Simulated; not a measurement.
# Charge state −1 of V_O in Al2O3 (R-3c), part 2 of 2

How does the lattice of Al2O3 (R-3c) respond to V_O at charge −1, and which states lie at the filling edge? The model is a cell of 80 host atoms with 1 O taken out.

Plane-wave PAW DFT, PBEsol and r2SCAN; relaxation and single points of a defect supercell at fixed charge in a uniform background.

So far: The structure; Geometry, PBEsol.

**3. Single point**

Level of this step: plane-wave PAW DFT, PBEsol; single point of a charged defect supercell on the structure relaxed with PBEsol.

The relaxed structure is kept and the sampling changed to a 2×2×2 shifted mesh. This run also reports how far each state near the gap is spread, and the spin density at the nuclei.

The sampling is now a 2×2×2 shifted mesh.

File qm1_M1.point/input.yaml:

```yaml
crystal:
  checkpoint: "../qm1_M1.relax.run"
  host: checkpoint
total_charge: -1
basis:
  ecutwfc: 420
  xc_grid: 2
hamiltonian:
  xc: pbesol
kpoints:
  mp_grid: { grid: [2, 2, 2], shift: [0.5, 0.5, 0.5] }
magnetization:
  spin_polarized: true
  initial_magnetization: 1
  spin_locking: { lock_magnetization: hard }
scf:
  occupations: { method: fermi_dirac, width: 0.01 }
  max_iter: 80
output:
  forces: true
  eigenvalues: true
  charged_corrections:
    epsilon: [3.3, 3.3, 3.26]
    static_epsilon: [9.72, 9.72, 11.81]
    defect_position: [0.625, 0.278073, 0.471927]
  eigenstates: { localisation: true }
  populations: true
  efg: {}
checkpoint:
  read: "../qm1_M1.relax.run"
  write: "../qm1_M1.point.run"
  compress: false
  write_wavefunctions: false
  write_every: 100000
```

Started as:

```bash
$ dft run input.yaml --threads 8 --pin off --max-ram 22609MiB --backend cpu --events-out ev --progress --plain --runs-dir out
```

Numbers of over 12 decimals in the logs are rounded to 6 here.

The program printed:

```text
[...]
crystal.checkpoint: the structure is that of <dir>, a `relax` run, at its step 5: its result, under pbesol at a charge of -1 e; 79 atoms read, 0 with a starting moment; crystal.structure_sha256 for this input is
[...]
Crystal: 79 atoms, lattice volume = 684.980 Å³
Basis set: ecut = 420 eV, 13367 PW (Γ), exchange–correlation on 144×144×144 points (8 copies of the dense FFT grid, shifted against one another)
Bands: 269, of which v1, the nominal top of the filled ones, is band 190 counted from 1 (189 counted from 0)
Symmetry: 1 space group operations
[...]
k-points: 4 of 8 (time reversal used)
[...]
Stability of the state it starts from, as read at its close in the collinear treatment: not read negative (Ritz values of 1 − χ₀K, real part plus size of imaginary part, from 1.1 to 1.5, by its mixing steps under no symmetry); [...]
Starting moments: Σ|m| = 1 μB on 79 of 79 sites; this step starts from the density that it was given
[...]
iter 1 solved again at ethr=6.80e-5 eV; its pass at ethr=3.10e-3 eV (dr2=2.58e-1 eV) is discarded
[...]
SCF iter  10: F=-43251.437268 eV  HF=-43251.437268 eV  |F-HF|=5.82e-11  |Δ(HF+E_count)|=  5.82e-11  Δρ=1.57e-7 (↑1.57e-7 ↓1.36e-7)  dr2=4.34e-10  dr2_m=3.33e-11  M=1.000 μB ∫|m|=1.009 μB  ethr=2.78e-12  ⟨swp⟩=3.0  Hψ=3711  notcnv=0
SCF 1 converged in 10 iterations: F = -43251.437268 eV  dr2 = 4.34e-10
[...]
SCF converged after 10 iterations
[...]
Magnetization: 1.0000 μB (190.0000 up, 189.0000 down)
Absolute magnetization: 1.0093 μB (∫|ρ↑−ρ↓|, with the PAW one-centre terms)
[...]
Per-site moments (μB) at R_I (Å): [(0.0024369, 0.769066), (0.022976, 0.775921), (0.00300226, 0.766963), [... 76 left out ...]
Free energy (F): -43251.437268 eV
[...]
Internal energy: -43251.437267 eV  (E = F + TS)
E sigma→0 (E₀):  -43251.437268 eV
Entropy (-TS):   -0.000001 eV (-0.000 meV/atom)
Fermi energy:    14.085524 (↑ 14.395939, ↓ 12.068995) eV
[...]
--- Forces (eV/Å), atoms counted from 1 ---
  atom   1  Al     0.03659213    -0.04840751     0.17866725
  atom   2  Al     0.30712343    -0.04749235     0.36141524
  [... 13 atoms left out ...]
  atom  16  O     -0.01649227    -0.38975318     0.01642875
  [... 1 atom left out ...]
  atom  18  O     -0.08294999    -0.12635562    -0.43480355
  [... 22 atoms left out ...]
  atom  41  Al    -0.11179083    -0.29080679    -0.36188129
  [... 3 atoms left out ...]
  atom  45  O      0.07095084     0.03845210    -0.21177406
  [... 6 atoms left out ...]
  atom  52  Al    -0.21139254     0.18765497     0.48363227
  atom  53  Al    -0.05607553     0.27635265    -0.48315858
  [... 2 atoms left out ...]
  atom  56  O     -0.06858596    -0.04212107     0.21194268
  atom  57  O      0.15068853     0.00881310     0.43506970
  [... 21 atoms left out ...]
  atom  79  O      0.34621793    -0.18119969    -0.01661300
  max |Σ_I F_I| component: 7.81e-6 eV/Å
--- PAW observables at the nuclei: V_zz in 10²¹ V/m², potentials from the cell's mean, atoms counted from 1 ---
  [... 2 lines on atoms farther from the defect left out ...]
  atom   2  Al V_zz =    +0.943320   η = 0.3970   by run symmetry: allowed
            electrostatic potential = -1231.800577 V   contact ρ = 10039.979059 e/Å³   contact ρ_s (e/Å³): all electrons +2.116192, valence +2.147241
  [... 26 lines on atoms farther from the defect left out ...]
  atom  16  O  V_zz =    -4.090932   η = 0.3526   by run symmetry: allowed
[...]
atom  18  O  V_zz =    -4.010178   η = 0.7149   by run symmetry: allowed
[...]
atom  41  Al V_zz =    +0.941429   η = 0.3970   by run symmetry: allowed
[...]
atom  45  O  V_zz =    -3.797356   η = 0.4749   by run symmetry: allowed
[...]
atom  52  Al V_zz =    +0.672100   η = 0.7091   by run symmetry: allowed
[...]
atom  53  Al V_zz =    +0.672493   η = 0.7068   by run symmetry: allowed
[...]
atom  56  O  V_zz =    -3.798066   η = 0.4750   by run symmetry: allowed
[...]
atom  57  O  V_zz =    -4.010391   η = 0.7150   by run symmetry: allowed
[...]
atom  79  O  V_zz =    -4.089933   η = 0.3519   by run symmetry: allowed
[...]
F Makov-Payne    = n/a  (the rows are of the electrons' constant alone; dft place-levels tells what screens the charge)
[...]
--- Band table (eV; the first three rows and the last of 8) ---
[...]
[... further k-points left out ...]
--- Löwdin populations: 79 sites ---
  site symbol       q [e]    m [muB]
     0     Al      1.7558     0.0120
     1     Al      2.0536     0.1056
  [... 13 atoms left out ...]
    15      O      6.7852     0.0128
  [... 1 atom left out ...]
    17      O      6.7880     0.0182
  [... 22 atoms left out ...]
    40     Al      2.0535     0.1059
  [... 3 atoms left out ...]
    44      O      6.7848     0.0054
  [... 6 atoms left out ...]
    51     Al      1.8958     0.0471
    52     Al      1.8958     0.0470
  [... 2 atoms left out ...]
    55      O      6.7848     0.0054
    56      O      6.7880     0.0182
  [... 21 atoms left out ...]
    78      O      6.7852     0.0127
  spilling = 0.008278 (of n_electrons = 379.000000)
```

Wall time 91 s (8 threads of Arm Neoverse V2, shared host); peak memory 6.4 GiB.

Reading the cycles: dr2 is the Hartree energy of the density residual (eV), the measure of convergence; HF is the Harris–Foulkes estimate of the energy, which meets the free energy F at convergence.

Under PBEsol at a 2×2×2 shifted mesh the largest force component on this structure is 0.48 eV/Å, so it isn't at rest in these settings.

States next to the filling edge at the first k-point, on the run's own zero (eigenstates.tsv). The participation number counts the atoms that a state is spread over, of 79; bands count from 0.

```csv
spin,band,energy (eV),occupation,participation,largest share on,share
down,183,7.175,1.00,37.3,O20,0.06
down,184,7.188,1.00,46.2,O7,0.04
down,185,7.189,1.00,35.4,O25,0.07
down,186,7.329,1.00,43.1,O20,0.04
down,187,7.379,1.00,40.6,O26,0.05
down,188,10.147,1.00,9.3,Al2,0.20
down,189,13.883,0.00,75.7,Al52,0.02
down,190,14.810,0.00,17.8,Al41,0.12
down,191,15.042,0.00,13.0,Al2,0.13
down,192,15.220,0.00,19.6,Al2,0.13
down,193,15.623,0.00,49.6,Al52,0.06
up,184,7.176,1.00,37.7,O7,0.06
up,185,7.177,1.00,40.7,O25,0.05
up,186,7.316,1.00,43.6,O20,0.04
up,187,7.366,1.00,40.9,O26,0.05
up,188,9.946,1.00,9.4,Al2,0.20
up,189,13.836,1.00,74.3,Al2,0.02
up,190,14.602,0.00,14.1,Al41,0.15
up,191,14.848,0.00,12.4,Al2,0.13
up,192,15.078,0.00,23.2,Al2,0.11
up,193,15.551,0.00,55.6,Al52,0.05
up,194,16.295,0.00,63.7,Al12,0.02
```

Valence electrons by atom (Löwdin), nearest atoms first, with the excess over far atoms of the same element, which can also hold differences between inequivalent host sites (the log counts sites from 0):

| atom | distance from the centre (Å) | electrons | excess |
| --- | --- | --- | --- |
| Al2 | 1.75 | 2.054 | 0.301 |
| Al41 | 1.76 | 2.053 | 0.301 |
| Al52 | 1.98 | 1.896 | 0.144 |
| Al53 | 1.99 | 1.896 | 0.144 |
| O16 | 2.51 | 6.785 | 0.001 |
| O79 | 2.51 | 6.785 | 0.001 |
| O18 | 2.63 | 6.788 | 0.004 |
| O57 | 2.64 | 6.788 | 0.004 |

The atoms' spheres hold 0.40 of the 1 μB, none over 0.03 μB.

Isotropic hyperfine couplings from the contact spin densities (Fermi contact term with core polarisation, no dipolar part), the largest:

| atom | isotope | distance from the centre (Å) | contact spin density (e/Å³) | A (MHz) |
| --- | --- | --- | --- | --- |
| Al41 | 27Al | 1.76 | 2.12 | 366.4 |
| Al2 | 27Al | 1.75 | 2.12 | 365.5 |
| Al52 | 27Al | 1.98 | 0.780 | 134.8 |
| Al53 | 27Al | 1.99 | 0.777 | 134.2 |
| Al14 | 27Al | 4.33 | 0.487 | 84.0 |
| Al13 | 27Al | 4.35 | 0.486 | 84.0 |
| Al70 | 27Al | 4.17 | 0.485 | 83.8 |
| Al32 | 27Al | 4.17 | 0.485 | 83.8 |
| O18 | 17O | 2.63 | 0.887 | -79.7 |
| O57 | 17O | 2.64 | 0.886 | -79.6 |

**4. Single point on the relaxed structure, r2SCAN**

r2SCAN on the same structure is run to see how far the result rests on the functional, though not on the errors that semilocal functionals share; the sampling changes too, to one point at (¼, ¼, ¼), so differences hold both changes. This run also reports how far each state near the gap is spread, and the spin density at the nuclei.

The sampling is now one point at (¼, ¼, ¼).

qm1_M1.r2scan/input.yaml, as its differences from qm1_M1.point/input.yaml of step 3:

```diff
@@ -5,8 +5,8 @@
 basis:
-  ecutwfc: 420
+  ecutwfc: 500
   xc_grid: 2
 hamiltonian:
-  xc: pbesol
+  xc: r2scan
 kpoints:
-  mp_grid: { grid: [2, 2, 2], shift: [0.5, 0.5, 0.5] }
+  mp_grid: { grid: [1, 1, 1], shift: [0.25, 0.25, 0.25] }
 magnetization:
@@ -29,4 +29,3 @@
 checkpoint:
-  read: "../qm1_M1.relax.run"
-  write: "../qm1_M1.point.run"
+  write: "../qm1_M1.r2scan.run"
   compress: false
```

The program printed:

```text
[...]
Warning: This run holds its total moment fixed (magnetization.spin_locking.lock_magnetization: hard) and mixes its density by anderson or broyden (scf.mixing.algorithm, typed or taken by auto). [...]
[...]
Crystal: 79 atoms, lattice volume = 684.980 Å³
Basis set: ecut = 500 eV, 17407 PW (Γ), exchange–correlation on 150×150×150 points (8 copies of the dense FFT grid, shifted against one another)
Bands: 269, of which v1, the nominal top of the filled ones, is band 190 counted from 1 (189 counted from 0)
Symmetry: 1 space group operations
[...]
k-points: 1
[...]
Starting moments: Σ|m| = 1 μB on 79 of 79 sites
[...]
atom  56  O  V_zz =    -3.852893   η = 0.5308   by run symmetry: allowed
[...]
atom  57  O  V_zz =    -4.038710   η = 0.7180   by run symmetry: allowed
[...]
atom  79  O  V_zz =    -4.384102   η = 0.3039   by run symmetry: allowed
[...]
--- Band table (eV) ---
[...]
--- Löwdin populations: 79 sites ---
  site symbol       q [e]    m [muB]
     0     Al      1.6675     0.0129
     1     Al      1.9654     0.0642
  [... 13 atoms left out ...]
    15      O      6.8380     0.0073
  [... 1 atom left out ...]
    17      O      6.8450     0.0224
  [... 22 atoms left out ...]
    40     Al      1.9652     0.0644
  [... 3 atoms left out ...]
    44      O      6.8433     0.0084
  [... 6 atoms left out ...]
    51     Al      1.8244     0.0633
    52     Al      1.8244     0.0630
  [... 2 atoms left out ...]
    55      O      6.8433     0.0084
    56      O      6.8450     0.0223
  [... 21 atoms left out ...]
    78      O      6.8380     0.0073
  spilling = 0.008369 (of n_electrons = 379.000000)
[key lines of the parts left out:]
SCF converged after 16 iterations
Magnetization: 1.0000 μB (190.0000 up, 189.0000 down)
Free energy (F): -44136.864627 eV
Fermi energy:    14.522821 (↑ 14.693341, ↓ 12.272335) eV
```

The job ended after 48 s (8 threads; peak memory 3 GiB).

Under r2SCAN at one point at (¼, ¼, ¼) the largest force component on this structure is 0.36 eV/Å, so it isn't at rest in these settings.

Under r2SCAN at one point at (¼, ¼, ¼), the highest filled state is spin up, spread over 49 of 79 atoms, and the lowest empty one, 0.15 eV above it, is spin down, spread over 76 of 79 atoms.

The atoms' spheres hold 0.41 of the 1 μB, none over 0.02 μB.

Isotropic hyperfine couplings from the contact spin densities (Fermi contact term with core polarisation, no dipolar part), the largest:

| atom | isotope | distance from the centre (Å) | contact spin density (e/Å³) | A (MHz) |
| --- | --- | --- | --- | --- |
| Al41 | 27Al | 1.76 | 1.20 | 207.5 |
| Al2 | 27Al | 1.75 | 1.20 | 206.7 |
| Al52 | 27Al | 1.98 | 0.965 | 166.7 |
| Al53 | 27Al | 1.99 | 0.960 | 165.8 |
| Al14 | 27Al | 4.33 | 0.718 | 123.9 |

From the caveats of place-levels on the PBEsol run of this state at a 2×2×2 shifted mesh, each cut to its opening words:

- charge −1 (1 μB): it parts from the run at its places by a charge that spreads by about 2.3 Å along one vector (1.4 Å or more is wide), by its potential at epsilon [3.3, 3.3, [...]
- charge −1 (1 μB): a band-filling correction moves a carrier to the host's band edge, which changes its energy by -0.882 eV
- charge −1 (1 μB): the host's ions (past the first shell or, of a walk that freed a part, those that it held) aren't shown at rest: they stand up to 0.027 Å off their sites, 0.08 [...]
- charge −1 (1 μB): its moments are held at its close (magnetization.spin_locking), by a field of 0.202 eV a Bohr magneton, and its energy and levels are of the state that this [...]

**5. Summary of results**

```
charge                                                                     : −1
total moment                                                               : 1.00 μB, locked in the input
energy gained in the first finished relaxation of this state as set up     : 1.80 eV, from the randomly displaced start
largest displacement from the ideal sites (PBEsol)                         : 0.11 Å
atoms nearest to the centre (PBEsol)                                       : Al 1.75, Al 1.76, Al 1.98, Al 1.99, O 2.51, O 2.51 Å
states at the filling edge (PBEsol, 2×2×2 shifted mesh)                    : highest filled above lowest empty
highest filled state at the first k-point (r2SCAN, one point at (¼, ¼, ¼)) : spin up, spread over 49 of 79 atoms
lowest empty state at the first k-point (r2SCAN, one point at (¼, ¼, ¼))   : 0.15 eV above it, spin down, spread over 76 of 79 atoms
```

What this shows: At charge −1 the cell relaxes by 1.80 eV from its start (a figure that depends in part on that start) in its first finished relaxation; after the last one (PBEsol) atoms stand up to 0.11 Å from the ideal sites; at the first k-point (r2SCAN, one point at (¼, ¼, ¼)) the highest filled state is spread over 49 of 79 atoms and the lowest empty one lies 0.15 eV above it. place-levels (PBEsol) holds charge −1 at 1 μB, and puts (0/−1) at 6.03 eV (with band filling) above the valence top, with a gap of 6.03 eV. The energy fell by 1.802 eV from the randomly displaced start; against the sites as typed, Al2 ends farthest off, by 0.11 Å, once the mean shift is taken out. Under PBEsol at a 2×2×2 shifted mesh the largest force component on this structure is 0.48 eV/Å, so it isn't at rest in these settings. Against a neutral run at the same places, place-levels reads the difference in charge as wide (2.28 Å where it is widest against the cell, wide from 1.36 Å); the carrier so read can be that of either run. Under PBEsol at a 2×2×2 shifted mesh, the highest filled level lies above the lowest empty one, over k-points or spin channels, under a smearing of 0.01 eV. Under PBEsol at a 2×2×2 shifted mesh, the place-levels run that reads this state adds a band-filling term of -0.88 eV, which it does where it finds carriers beyond a band edge of the host. Under PBEsol the spin or a carrier reads as spread out; as far as it is, those hyperfine couplings shrink as the cell grows and aren't those of a centre alone. Under r2SCAN at one point at (¼, ¼, ¼), the place-levels run that reads this state adds a band-filling term of -0.46 eV, which it does where it finds carriers beyond a band edge of the host. Limits (PBEsol results): PBEsol makes the gap too small and tends to spread out bound carriers; force components of up to 0.48 eV/Å remain in a run at the final settings.

[Logs are printed without paths, hosts, clocks, repeated set-up lines and the standing remarks that a program may print on its own settings, such as how far it seeks lower states.]

[Hosts, paths, dates, database ids (printed as entryN), source tags and the programs' standing remarks are cut or masked in the printed files.]

[A defect's name tells the site on which it was built; relaxed atoms can leave that site.]

[For some hosts the program warned that the k-mesh of the response run may be too coarse for force constants and the static dielectric constant; such warnings are not shown here.]
